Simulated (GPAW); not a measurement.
# Bands by layer and vacuum level of the (111) face of fcc Al (6-atom slab), part 2 of 2

Aim: the bands that angle-resolved photoemission would see on the (111) face of fcc Al (6-atom slab), and the vacuum level.

Measurements to set the runs against:
- Work function, clean Al(111): 4.24 eV (quoted literature experimental value). Quoted in “Microstructure, Corrosion and Mechanical Properties of TiC Particles/Al-5Mg Composite Fillers for Tungsten Arc Welding of 5083 Aluminum Alloy”, 2019, pmc:6766326.

GPAW 26.7.0; DFT, PBEsol, PAW datasets of GPAW, plane waves, scalar-relativistic.

So far, work function, upper face (eV): step 3 (relaxation) 4.21.

**4. Bands by layer (continued)**

The planar mean, electrostatic potential oscillates, so the rows of the table below give means over windows of 2.31 Å about each position, cut where the curve ends. Its maxima inside the range that stand out by 2 % of the span (Å: eV): 9.2: -0.443, 11.5: -0.709, 13.8: -0.402, 16.2: -0.708, 18.5: -0.442. Its minima: 8.1: -15.7, 10.4: -15.8, 12.7: -15.8, 15.0: -15.8, 17.3: -15.8, 19.6: -15.7.

From the Fermi level. Table of planar mean, electrostatic potential by z; means over each step:

| z (Å) | planar mean, electrostatic potential (eV) |
| --- | --- |
| 1.16 | 4.14 |
| 3.46 | 4.14 |
| 5.77 | 3.60 |
| 8.08 | -6.94 |
| 10.39 | -7.13 |
| 12.70 | -7.12 |
| 15.01 | -7.13 |
| 17.32 | -7.12 |
| 19.63 | -6.92 |
| 21.94 | 3.64 |
| 24.25 | 4.14 |
| 26.56 | 4.14 |

The DOS has structure finer than the step of the table below, so its rows give means over 0.25 eV, whole bins alone (the curve runs from -12.2 to 1.75 eV). Peaks (eV: height): -5.050: 2.52, -3.950: 2.41, -3.050: 2.70, -1.350: 2.68, -0.550: 3.69, -0.050: 2.94, 1.350: 3.15.

The DOS by E, zero at the Fermi level; means over each step:

E (eV), DOS (states/eV/cell) and a bar:
```
   -11.50       0.00 
   -11.25       0.01 
   -11.00       0.13 #
   -10.75       0.29 ###
   -10.50       0.44 ####
   -10.25       0.56 #####
   -10.00       0.65 ######
    -9.75       0.57 #####
    -9.50       0.94 #########
    -9.25       0.77 #######
    -9.00       1.05 ##########
    -8.75       0.89 ########
    -8.50       1.01 #########
    -8.25       1.38 #############
    -8.00       1.12 ##########
    -7.75       1.21 ###########
    -7.50       1.35 #############
    -7.25       1.19 ###########
    -7.00       1.45 ##############
    -6.75       1.59 ###############
    -6.50       1.56 ###############
    -6.25       1.47 ##############
    -6.00       1.64 ###############
    -5.75       1.63 ###############
    -5.50       1.47 ##############
    -5.25       1.70 ################
    -5.00       2.35 ######################
    -4.75       1.63 ###############
    -4.50       1.71 ################
    -4.25       2.03 ###################
    -4.00       2.17 ####################
    -3.75       1.97 ##################
    -3.50       2.00 ###################
    -3.25       2.22 #####################
    -3.00       2.53 ########################
    -2.75       2.53 ########################
    -2.50       2.03 ###################
    -2.25       1.95 ##################
    -2.00       2.37 ######################
    -1.75       2.13 ####################
    -1.50       2.30 ######################
    -1.25       2.56 ########################
    -1.00       2.16 ####################
    -0.75       2.12 ####################
    -0.50       3.20 ##############################
    -0.25       2.49 #######################
     0.00       2.74 ##########################
     0.25       2.48 #######################
     0.50       2.10 ####################
     0.75       2.72 ##########################
     1.00       3.08 #############################
     1.25       3.00 ############################
     1.50       2.87 ###########################
```

Electrostatic potential energy averaged over the atom's compensation charge by atom:

| atom | electrostatic potential energy averaged over the atom's compensation charge (eV) |
| --- | --- |
| Al1 | -63.6 |
| Al2 | -63.5 |
| Al3 | -63.5 |
| Al4 | -63.5 |
| Al5 | -63.5 |
| Al6 | -63.6 |

States with weight above 0.08 nearest the zero at K of the zone, within the window kept, -8.0 to 1.2 eV (levels that the program groups as degenerate share a row):

| E (eV) | weight, total | weight, top | weight, middle |
| --- | --- | --- | --- |
| -3.20 | 1.00 | 0.18 | 0.64 |
| -3.19 | 2.00 | 0.48 | 1.04 |
| -2.76 | 2.00 | 0.85 | 0.31 |
| -2.64 | 1.00 | 0.40 | 0.20 |
| -2.06 | 1.00 | 0.41 | 0.19 |
| -1.84 | 2.00 | 0.58 | 0.83 |
| -1.38 | 1.00 | 0.30 | 0.41 |
| -0.68 | 2.00 | 0.76 | 0.47 |
| 0.80 | 2.00 | 0.75 | 0.49 |
| 1.09 | 1.00 | 0.34 | 0.33 |

States with weight above 0.08 nearest the zero at Γ of the zone, within the window kept, -8.0 to 1.2 eV (levels that the program groups as degenerate share a row):

| E (eV) | weight, total | weight, top | weight, middle |
| --- | --- | --- | --- |
| -7.08 | 1.00 | 0.37 | 0.26 |
| -5.36 | 1.00 | 0.35 | 0.30 |
| -3.66 | 1.00 | 0.35 | 0.29 |
| -1.53 | 1.00 | 0.37 | 0.26 |
| 0.58 | 1.00 | 0.37 | 0.26 |

States with weight above 0.08 nearest the zero at M of the zone, within the window kept, -8.0 to 1.2 eV (levels that the program groups as degenerate share a row):

| E (eV) | weight, total | weight, top | weight, middle |
| --- | --- | --- | --- |
| -4.64 | 1.00 | 0.42 | 0.16 |
| -4.58 | 1.00 | 0.40 | 0.19 |
| -3.83 | 1.00 | 0.37 | 0.26 |
| -3.72 | 1.00 | 0.30 | 0.41 |
| -3.00 | 1.00 | 0.32 | 0.36 |
| -2.48 | 1.00 | 0.35 | 0.30 |
| -1.33 | 1.00 | 0.39 | 0.23 |
| -1.05 | 1.00 | 0.35 | 0.30 |
| 0.45 | 1.00 | 0.32 | 0.35 |
| 0.51 | 1.00 | 0.38 | 0.24 |

The largest force component on a free atom is 0.048 eV/Å, a little over the usual target of 0.03 eV/Å. The work function differs by 0.07 eV from that of the relaxation's coarser mesh, a measure of the mesh error.

**5. Outcome**

```yaml
work_function: 4.14 eV
```

What this shows: The Fermi level of the (111) face of fcc Al (6-atom slab) lies 4.14 eV below the vacuum. No level with weight over 0.3 between −3.0 and 1.2 eV at the labelled points has over 36 % of its weight in the top region and under 6 % in the middle, the test used here for a surface state; levels near these limits can still be surface states of a thicker slab. Against experiment, the work function is 4.14 eV here and 4.24 eV measured (quoted in “Microstructure, Corrosion and Mechanical Properties of TiC Particles/Al-5Mg Composite Fillers for Tungsten Arc Welding of 5083 Aluminum Alloy”, 2019, pmc:6766326), 0.10 eV lower in the calculation. Small or evenly spaced maxima in the DOS and spectra can be ripples of the k-mesh or the slab's few quantum-well levels. The slab's own atoms span 11.6 Å, so bulk bands appear as a few quantum-well levels, and states of the two faces can mix.

Measured cost of the runs behind these results (GPAW, PBEsol, Al, cutoff 420 eV), all on 4 MPI ranks of Arm Neoverse N1, shared host:

| run | atoms | k-mesh | wall time |
| --- | --- | --- | --- |
| SCF | 1 | 10×10×10 | 5.4 s |
| relaxation | 6 | 12×12×1 | 4.2 min |
| SCF and bands | 6 | 18×18×1 | 2.8 min |

[Logs are printed without paths, hosts, clocks, repeated set-up lines and the standing remarks that a program may print on its own settings, such as how far it seeks lower states.]

[Hosts, paths, dates, database ids (printed as entryN), source tags and the programs' standing remarks are cut or masked in the printed files.]

[Maps of the electrostatic potential energy from the unnamed code leave out the sawtooth potential of an applied field or a dipole correction, so their vacuum need not be flat; work functions include it.]
